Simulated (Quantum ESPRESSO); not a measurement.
# Li2O (Fm-3m): zone-centre phonons, part 2 of 4

Which modes does Li2O (Fm-3m) have at the zone centre?

Quantum ESPRESSO 7.5; DFT LDA, scalar-relativistic, plane waves, JTH PAW pseudopotentials.

So far. Step 2 (A probe with smearing): A gap of 4.8 eV opens on this mesh, so the crystal is taken as an insulator; the start stands at -5.7 GPa. Step 4 (Ground state): The cell stands at -0.34 GPa, close enough for stiff modes, while soft ones can move.

## 5. Zone-centre response

At q = 0 one unit cell holds all displacements; symmetry groups them into irreducible representations that are solved one by one. The response to a field gives ε∞ and the Born charges, which polar modes need.

The input, ph.in:

```
phonons
&inputph
   prefix = 'x'
   outdir = './tmp'
   fildyn = 'g.dyn'
   tr2_ph = 1.0d-18
   epsil = .true.
/
0.000000000000 0.000000000000 0.000000000000
```

Started as:

```bash
$ OMP_NUM_THREADS=1 mpirun -n 4 ph.x -nk 4 -in ph.in > ph.out
```

The log of the run:

```text
[banners, grids, parts of the stress and lines that vanish by symmetry left out]
[banner, memory and clock lines left out]
Program PHONON v.7.5

     ./tmp/x.save/

     file Li.upf: wavefunction(s)  1S 2S 0S 2P 0P renormalized
     file O.upf: wavefunction(s)  0S 2P 0P renormalized

     IMPORTANT: XC functional enforced from input :
     Exchange-correlation= PW
                           (   1   4   0   0   0   0   0)
     Any further DFT definition will be discarded
     Please, verify this is what you really want

     G-vector sticks info

     Reading collected, re-writing distributed wavefunctions in ./tmp/

     Number and degeneracy of irreps per q-point
       N         xq(1)         xq(2)         xq(3)   N irreps
       1   0.000000000   0.000000000   0.000000000       3
        3   3   3

     Calculation of q =    0.0000000   0.0000000   0.0000000

     phonons

     bravais-lattice index     =            0
     lattice parameter (alat)  =       6.0265  a.u.
     unit-cell volume          =     154.7654 (a.u.)^3
     number of atoms/cell      =            3
     number of atomic types    =            2
     kinetic-energy cut-off    =      60.0000  Ry
     charge density cut-off    =     480.0000  Ry
     convergence threshold     =      1.0E-18
     beta                      =       0.7000
     number of iterations used =            4
     Exchange-correlation= PW
                           (   1   4   0   0   0   0   0)

     celldm(1)=    6.02647  celldm(2)=    0.00000  celldm(3)=    0.00000
     celldm(4)=    0.00000  celldm(5)=    0.00000  celldm(6)=    0.00000

     crystal axes: (cart. coord. in units of alat)
               a(1) = ( -0.7071  0.0000  0.7071 )
               a(2) = (  0.0000  0.7071  0.7071 )
               a(3) = ( -0.7071  0.7071  0.0000 )

     reciprocal axes: (cart. coord. in units 2 pi/alat)
               b(1) = ( -0.7071 -0.7071  0.7071 )
               b(2) = (  0.7071  0.7071  0.7071 )
               b(3) = ( -0.7071  0.7071 -0.7071 )

     Atoms inside the unit cell:

     Cartesian axes

     site n.  atom      mass           positions (alat units)
        1  Li      6.9400   tau(    1) = (   -1.06066    1.06066    1.06066  )
        2  Li      6.9400   tau(    2) = (   -0.35355    0.35355    0.35355  )
        3  O      15.9990   tau(    3) = (    0.00000    0.00000    0.00000  )

     Computing dynamical matrix for
                    q = (   0.0000000   0.0000000   0.0000000 )

     49 Sym.Ops. (with q -> -q+G )

     G cutoff =  441.5781  (  27389 G-vectors)     FFT grid: ( 45, 45, 45)
     G cutoff =  220.7890  (   9721 G-vectors)  smooth grid: ( 30, 30, 30)
     number of k points=    29
                       cart. coord. in units 2pi/alat
        k(    1) = (   0.0000000   0.0000000   0.0000000), wk =   0.0039062
        k(    2) = (  -0.0883883   0.0883883  -0.0883883), wk =   0.0312500
        k(    3) = (  -0.1767767   0.1767767  -0.1767767), wk =   0.0312500
        [... further k-points left out ...]

     PseudoPot. # 1 for Li read from file:
     ./pseudo/Li.upf
     Pseudo is Projector augmented-wave + core cor, Zval =  3.0
     Shape of augmentation charge: BESSEL
     Using radial grid of  865 points,  5 beta functions with:
                l(1) =   0
                l(2) =   0
                l(3) =   0
                l(4) =   1
                l(5) =   1
     Q(r) pseudized with 0 coefficients

     PseudoPot. # 2 for O  read from file:
     ./pseudo/O.upf
     Pseudo is Projector augmented-wave + core cor, Zval =  6.0
     Shape of augmentation charge: SINC**2
     Using radial grid of  943 points,  4 beta functions with:
                l(1) =   0
                l(2) =   0
                l(3) =   1
                l(4) =   1
     Q(r) pseudized with 0 coefficients

     Mode symmetry, O_h (m-3m)  point group:

     Electric field:
     Dielectric constant
     Born effective charges as d Force / d E

     Atomic displacements:
     There are    3 irreducible representations

     Representation     1      3 modes -  To be done

     Representation     2      3 modes -  To be done

     Representation     3      3 modes -  To be done

     Alpha used in Ewald sum =   2.8000

     Electric Fields Calculation

      iter #   1   av.it.:   6.1
      thresh= 1.000E-02 alpha_mix =  0.700 |ddv_scf|^2 =  1.473E-08

      iter #   2   av.it.:  11.0
      thresh= 1.214E-05 alpha_mix =  0.700 |ddv_scf|^2 =  1.575E-10

      iter #   3   av.it.:  11.1
      thresh= 1.255E-06 alpha_mix =  0.700 |ddv_scf|^2 =  7.833E-12

      iter #   4   av.it.:  11.3
      thresh= 2.799E-07 alpha_mix =  0.700 |ddv_scf|^2 =  1.073E-13

      iter #   5   av.it.:  11.2
      thresh= 3.275E-08 alpha_mix =  0.700 |ddv_scf|^2 =  6.749E-17

      iter #   6   av.it.:  11.4
      thresh= 8.215E-10 alpha_mix =  0.700 |ddv_scf|^2 =  4.213E-19

     End of electric fields calculation

          Dielectric constant in cartesian axis

          (       2.911107288       0.000000000      -0.000000000 )
          (      -0.000000000       2.911107288       0.000000000 )
          (      -0.000000000       0.000000000       2.911107288 )

          Effective charges (d Force / dE) in cartesian axis without acoustic sum rule applied (asr)

           atom    1  Li    Mean Z*:        0.88804
      Ex  (        0.88804       -0.00000        0.00000 )
      Ey  (       -0.00000        0.88804        0.00000 )
      Ez  (        0.00000        0.00000        0.88804 )
           atom    2  Li    Mean Z*:        0.88804
      Ex  (        0.88804        0.00000       -0.00000 )
      Ey  (       -0.00000        0.88804        0.00000 )
      Ez  (       -0.00000        0.00000        0.88804 )
           atom    3  O     Mean Z*:       -1.77164
      Ex  (       -1.77164        0.00000        0.00000 )
      Ey  (        0.00000       -1.77164       -0.00000 )
      Ez  (        0.00000       -0.00000       -1.77164 )

          Effective charges Sum: Mean:        0.00445
              0.00445        0.00000        0.00000
              0.00000        0.00445       -0.00000
              0.00000       -0.00000        0.00445

          Effective charges (d Force / dE) in cartesian axis with asr applied:
           atom    1  Li    Mean Z*:        0.88656
      E*x (        0.88656       -0.00000       -0.00000 )
      E*y (       -0.00000        0.88656        0.00000 )
      E*z (       -0.00000        0.00000        0.88656 )
           atom    2  Li    Mean Z*:        0.88656
      E*x (        0.88656       -0.00000       -0.00000 )
      E*y (       -0.00000        0.88656        0.00000 )
      E*z (       -0.00000        0.00000        0.88656 )
           atom    3  O     Mean Z*:       -1.77312
      E*x (       -1.77312        0.00000        0.00000 )
      E*y (        0.00000       -1.77312       -0.00000 )
      E*z (        0.00000       -0.00000       -1.77312 )

     Representation #   1 modes #   1   2   3

     Self-consistent Calculation

      iter #   1   av.it.:   5.8
      thresh= 1.000E-02 alpha_mix =  0.700 |ddv_scf|^2 =  8.687E-08

      iter #   2   av.it.:  11.4
      thresh= 2.947E-05 alpha_mix =  0.700 |ddv_scf|^2 =  2.687E-09

      iter #   3   av.it.:  11.6
      thresh= 5.184E-06 alpha_mix =  0.700 |ddv_scf|^2 =  9.651E-12

      iter #   4   av.it.:  11.3
      thresh= 3.107E-07 alpha_mix =  0.700 |ddv_scf|^2 =  2.822E-14

      iter #   5   av.it.:  11.5
      thresh= 1.680E-08 alpha_mix =  0.700 |ddv_scf|^2 =  9.634E-17

      iter #   6   av.it.:  11.4
      thresh= 9.815E-10 alpha_mix =  0.700 |ddv_scf|^2 =  2.846E-18

      iter #   7   av.it.:  11.4
      thresh= 1.687E-10 alpha_mix =  0.700 |ddv_scf|^2 =  3.074E-21

     End of self-consistent calculation

     Convergence has been achieved

     Representation #   2 modes #   4   5   6

     Self-consistent Calculation

      iter #   1   av.it.:   6.9
      thresh= 1.000E-02 alpha_mix =  0.700 |ddv_scf|^2 =  5.283E-07

[...]
End of self-consistent calculation

     Convergence has been achieved

     Representation #   3 modes #   7   8   9

     Self-consistent Calculation

      iter #   1   av.it.:   5.9
      thresh= 1.000E-02 alpha_mix =  0.700 |ddv_scf|^2 =  4.728E-08

      iter #   2   av.it.:  11.7
      thresh= 2.174E-05 alpha_mix =  0.700 |ddv_scf|^2 =  2.035E-09

      iter #   3   av.it.:  12.0
      thresh= 4.511E-06 alpha_mix =  0.700 |ddv_scf|^2 =  1.094E-11

      iter #   4   av.it.:  11.9
      thresh= 3.307E-07 alpha_mix =  0.700 |ddv_scf|^2 =  4.233E-13

      iter #   5   av.it.:  11.3
      thresh= 6.506E-08 alpha_mix =  0.700 |ddv_scf|^2 =  4.965E-16

      iter #   6   av.it.:  12.0
      thresh= 2.228E-09 alpha_mix =  0.700 |ddv_scf|^2 =  3.840E-18

      iter #   7   av.it.:  11.4
      thresh= 1.960E-10 alpha_mix =  0.700 |ddv_scf|^2 =  2.250E-19

     End of self-consistent calculation

     Convergence has been achieved

     Number of q in the star =    1
     List of q in the star:
          1   0.000000000   0.000000000   0.000000000

          Dielectric constant in cartesian axis

          (       2.911107288       0.000000000      -0.000000000 )
          (      -0.000000000       2.911107288       0.000000000 )
          (      -0.000000000       0.000000000       2.911107288 )

          Effective charges (d Force / dE) in cartesian axis without acoustic sum rule applied (asr)

           atom    1  Li    Mean Z*:        0.88804
      Ex  (        0.88804       -0.00000        0.00000 )
      Ey  (       -0.00000        0.88804        0.00000 )
      Ez  (        0.00000        0.00000        0.88804 )
           atom    2  Li    Mean Z*:        0.88804
      Ex  (        0.88804        0.00000       -0.00000 )
      Ey  (       -0.00000        0.88804        0.00000 )
      Ez  (       -0.00000        0.00000        0.88804 )
           atom    3  O     Mean Z*:       -1.77164
      Ex  (       -1.77164        0.00000        0.00000 )
      Ey  (        0.00000       -1.77164       -0.00000 )
      Ez  (        0.00000       -0.00000       -1.77164 )

          Effective charges Sum: Mean:        0.00445
              0.00445        0.00000        0.00000
              0.00000        0.00445       -0.00000
              0.00000       -0.00000        0.00445

          Effective charges (d Force / dE) in cartesian axis with asr applied:
           atom    1  Li    Mean Z*:        0.88656
      E*x (        0.88656       -0.00000       -0.00000 )
      E*y (       -0.00000        0.88656        0.00000 )
      E*z (       -0.00000        0.00000        0.88656 )
           atom    2  Li    Mean Z*:        0.88656
      E*x (        0.88656       -0.00000       -0.00000 )
      E*y (       -0.00000        0.88656        0.00000 )
      E*z (       -0.00000        0.00000        0.88656 )
           atom    3  O     Mean Z*:       -1.77312
      E*x (       -1.77312        0.00000        0.00000 )
      E*y (        0.00000       -1.77312       -0.00000 )
      E*z (        0.00000       -0.00000       -1.77312 )

     Diagonalizing the dynamical matrix

     q = (    0.000000000   0.000000000   0.000000000 )

 **************************************************************************
     freq (    1) =       0.127139 [THz] =       4.240905 [cm-1]
     freq (    2) =       0.127139 [THz] =       4.240905 [cm-1]
     freq (    3) =       0.127139 [THz] =       4.240905 [cm-1]
     freq (    4) =      14.380747 [THz] =     479.690073 [cm-1]
     freq (    5) =      14.380747 [THz] =     479.690073 [cm-1]
     freq (    6) =      14.380747 [THz] =     479.690073 [cm-1]
     freq (    7) =      16.786109 [THz] =     559.924341 [cm-1]
     freq (    8) =      16.786109 [THz] =     559.924341 [cm-1]
     freq (    9) =      16.786109 [THz] =     559.924341 [cm-1]
 **************************************************************************

     Mode symmetry, O_h (m-3m)  point group:

     freq (   1-   3) =          4.2  [cm-1]   --> T_1u G_15  G_4- I
     freq (   4-   6) =        479.7  [cm-1]   --> T_1u G_15  G_4- I
     freq (   7-   9) =        559.9  [cm-1]   --> T_2g G_25' G_5+ R
```

Elapsed: 45 s, on 4 MPI ranks of Arm Neoverse V1, shared host.

Numbers from this step:

```yaml
miss_of_the_charge_sum_rule: 0.004440 e
largest_acoustic_frequency_at_the_zone_centre_before_the_sum_rule: 4.24 cm⁻¹
highest_optical_zone_centre_mode_no_lo_to_term: 559.9 cm⁻¹
lowest_optical_zone_centre_mode: 479.7 cm⁻¹
mean_high_frequency_dielectric_constant: 2.911
largest_born_charge_in_size_third_of_the_trace: 1.772 e
```

Born charge (rows field, columns displacement), before the sum rule (e), principal values of the symmetric part by kind of site:

```
atom  atoms with these values    low  middle   high   mean
 Li1                        2   0.89    0.89   0.89   0.89
  O3                        1  -1.77   -1.77  -1.77  -1.77
```

In full for Li1:

```
0.89 0.00 0.00
0.00 0.89 0.00
0.00 0.00 0.89
```

High-frequency dielectric tensor:

```
2.91 0.00 0.00
0.00 2.91 0.00
0.00 0.00 2.91
```

The acoustic modes at Γ come out as far as 4.2 cm⁻¹ from zero, where they should vanish, a small numerical error; the Born charges miss their sum rule by 0.0044 e, which is good.

## 6. Modes with the sum rule

A rigid shift of the crystal must cost nothing, but grids and finite bases break this; the acoustic sum rule is imposed before the matrix is diagonalised again. With Born charges the intensities follow, and the static dielectric tensor.

The input, dynmat.in:

```
&input
   fildyn = 'g.dyn'
   asr = 'simple'
   fileig = 'dynmat.eig'
   lperm = .true.
/
```

Started as:

```bash
$ dynmat.x -in dynmat.in > dynmat.out
```

The log of the run:

```text
[banner, memory and clock lines left out]
Program DYNMAT v.7.5

     Reading Dynamical Matrix from file g.dyn
     ...Force constants read
     ...epsilon and Z* read
     A direction for q was not specified:TO-LO splitting will be absent

     Polarizability (A^3 units)
     multiply by 0.610860 for Clausius-Mossotti correction
         3.487808   -0.000000   -0.000000
         0.000000    3.487808    0.000000
        -0.000000    0.000000    3.487808

     IR activities are in (D/A)^2/amu units

# mode   [cm-1]    [THz]      IR
    1     -0.00   -0.0000    0.0000
    2     -0.00   -0.0000    0.0000
    3     -0.00   -0.0000    0.0000
    4    479.67   14.3802    9.7595
    5    479.67   14.3802    9.7595
    6    479.67   14.3802    9.7595
    7    559.91   16.7856    0.0000
    8    559.91   16.7856    0.0000
    9    559.91   16.7856    0.0000

Electronic dielectric permittivity tensor (relative, adimensional)
         2.911107   -0.000000   -0.000000
         0.000000    2.911107    0.000000
        -0.000000    0.000000    2.911107

 ... with zone-center polar mode contributions
         6.855828    0.000000   -0.000000
        -0.000000    6.855828    0.000000
        -0.000000    0.000000    6.855828

[end of the log left out, with the tail of the file of modes that dynmat.x writes under the same name]
```

It took 0.46 s on 1 thread.

Read from the output:

| Property | Result |
| --- | --- |
| mean static dielectric constant | 6.856 |

Unit eigenvectors of the mass-weighted matrix after the sum rule; no LO-TO term. Modes at Γ, with each element's share of the kinetic energy:

```
mode  frequency (cm⁻¹)  symmetry  Li %  O %
   1               0.0  acoustic    46   54
   2               0.0  acoustic    46   54
   3               0.0  acoustic    46   54
   4             479.7       T1u    54   46
   5             479.7       T1u    54   46
   6             479.7       T1u    54   46
   7             559.9       T2g   100    0
   8             559.9       T2g   100    0
   9             559.9       T2g   100    0
```

Displacements in mode 6 (479.7 cm⁻¹), the largest set to 1:
```
Li1 -1.00  0.19  0.00
Li2 -1.00  0.19  0.00
O3   0.87 -0.17  0.00
```

Displacements in mode 9 (559.9 cm⁻¹), the largest set to 1:
```
Li1  1.00 -0.56 -0.02
Li2 -1.00  0.56  0.02
O3   0.00  0.00  0.00
```

Degenerate modes summed, no LO-TO term. Infrared lines, with heights relative to the strongest:

```
position (cm⁻¹)  lines merged  label  IR intensity, relative
            480             3    T1u                     100
            560             3    T2g                     0.0
```

Static dielectric tensor (ions relaxed, fixed cell):

```
6.86 0.00 0.00
0.00 6.86 0.00
0.00 0.00 6.86
```

The rule moves no optical mode by more than 0.1 cm⁻¹.

## 7. Modes along a direction of q (1 0 0)

A longitudinal polar mode sets up a macroscopic field that stiffens it; the term hangs on the direction from which q goes to zero.

The input, dynmat.in:

```
&input
   fildyn = 'g.dyn'
   asr = 'simple'
   fileig = 'dynmat.eig'
   q(1) = 1.0
   q(2) = 0.0
   q(3) = 0.0
/
```

Started as:

```bash
$ dynmat.x -in dynmat.in > dynmat.out
```

The log of the run:

```text
[banner, memory and clock lines left out]
Program DYNMAT v.7.5

     Reading Dynamical Matrix from file g.dyn
     ...Force constants read
     ...epsilon and Z* read

     Polarizability (A^3 units)
     multiply by 0.610860 for Clausius-Mossotti correction
         3.487808   -0.000000   -0.000000
         0.000000    3.487808    0.000000
        -0.000000    0.000000    3.487808

     IR activities are in (D/A)^2/amu units

# mode   [cm-1]    [THz]      IR
    1     -0.00   -0.0000    0.0000
    2     -0.00   -0.0000    0.0000
    3      0.00    0.0000    0.0000
    4    479.67   14.3802    9.7595
    5    479.67   14.3802    9.7595
    6    559.91   16.7856    0.0000
    7    559.91   16.7856    0.0000
    8    559.91   16.7856    0.0000
    9    736.11   22.0681    9.7595

[end of the log left out, with the tail of the file of modes that dynmat.x writes under the same name]
```

Wall time 0.46 s (1 thread).

This step gave:

| Item | Value |
| --- | --- |
| highest mode moved by the LO-TO term | 736.1 cm⁻¹ |

Zone-centre frequencies as printed; negative means imaginary. Modes:

```
mode  frequency (cm⁻¹)
   1                 0
   2                 0
   3                 0
   4             479.7
   5             479.7
   6             559.9
   7             559.9
   8             559.9
   9             736.1
```

The field moves one mode, from 480 to 736 cm⁻¹; the others stay.

## 8. Ground state, volume × 0.94

Bonds stiffen under compression, so frequencies follow the volume; the atoms are not relaxed anew.

The input, scf.in:

```
&control
   calculation = 'scf'
   prefix = 'x'
   outdir = './tmp'
   pseudo_dir = './pseudo'
   tprnfor = .true.
   tstress = .true.
/
&system
   ibrav = 0
   nat = 3
   ntyp = 2
   ecutwfc = 60.0
   ecutrho = 480.0
   occupations = 'fixed'
   nbnd = 8
/
&electrons
   conv_thr = 1.0d-12
   mixing_beta = 0.7
   electron_maxstep = 100
/
ATOMIC_SPECIES
 Li      6.9400  Li.upf
 O      15.9990  O.upf
CELL_PARAMETERS angstrom
    -2.208979832    0.000000000    2.208979832
     0.000000000    2.208979832    2.208979832
    -2.208979832    2.208979832    0.000000000
ATOMIC_POSITIONS crystal
 Li     0.750000000   0.750000000   0.750000000
 Li     0.250000000   0.250000000   0.250000000
 O      0.000000000   0.000000000   0.000000000
K_POINTS automatic
 8 8 8 0 0 0
```

Started as:

```bash
$ OMP_NUM_THREADS=1 mpirun -n 4 pw.x -nk 4 -in scf.in > scf.out
```

The log of the run:

```text
[banners, grids, parts of the stress and lines that vanish by symmetry left out]
[banner, memory and clock lines left out]
Program PWSCF v.7.5

[...]
kinetic-energy cutoff     =      60.0000  Ry
     charge density cutoff     =     480.0000  Ry
     scf convergence threshold =      1.0E-12
[...]
Exchange-correlation= SLA PW NOGX NOGC
                           (   1   4   0   0   0   0   0)
[...]
48 Sym. Ops., with inversion, found
[...]
number of k points=    29
[...]
End of self-consistent calculation
[...]
highest occupied, lowest unoccupied level (ev):     3.5357    8.5657
!    total energy              =     -70.65784009 Ry
[...]
convergence has been achieved in  12 iterations
[...]
atom    1 type  1   force =    -0.00000000    0.00000000   -0.00000000
     atom    2 type  1   force =     0.00000000   -0.00000000   -0.00000000
     atom    3 type  2   force =    -0.00000000    0.00000000   -0.00000000
     Total force =     0.000000     Total SCF correction =     0.000000
[...]
total   stress  (Ry/bohr**3)                   (kbar)     P=       62.15
[...]
XML data file, charge density, pseudopotentials, collected wavefunctions
```

Run time: 3 s. Hardware: 4 MPI ranks; 12 s of CPU time.

Read from the output:

```yaml
volume_per_atom: 7.186 Å³
pressure: 6.215 GPa
gap_on_the_k_mesh: 5.030 eV
```

(Continued in part 3 of 4.)

[Host names and launcher messages were left out of these logs when they were recorded.]

[Logs are printed without paths, hosts, clocks, repeated set-up lines and the standing remarks that a program may print on its own settings, such as how far it seeks lower states.]

[Hosts, paths, dates, database ids (printed as entryN), source tags and the programs' standing remarks are cut or masked in the printed files.]
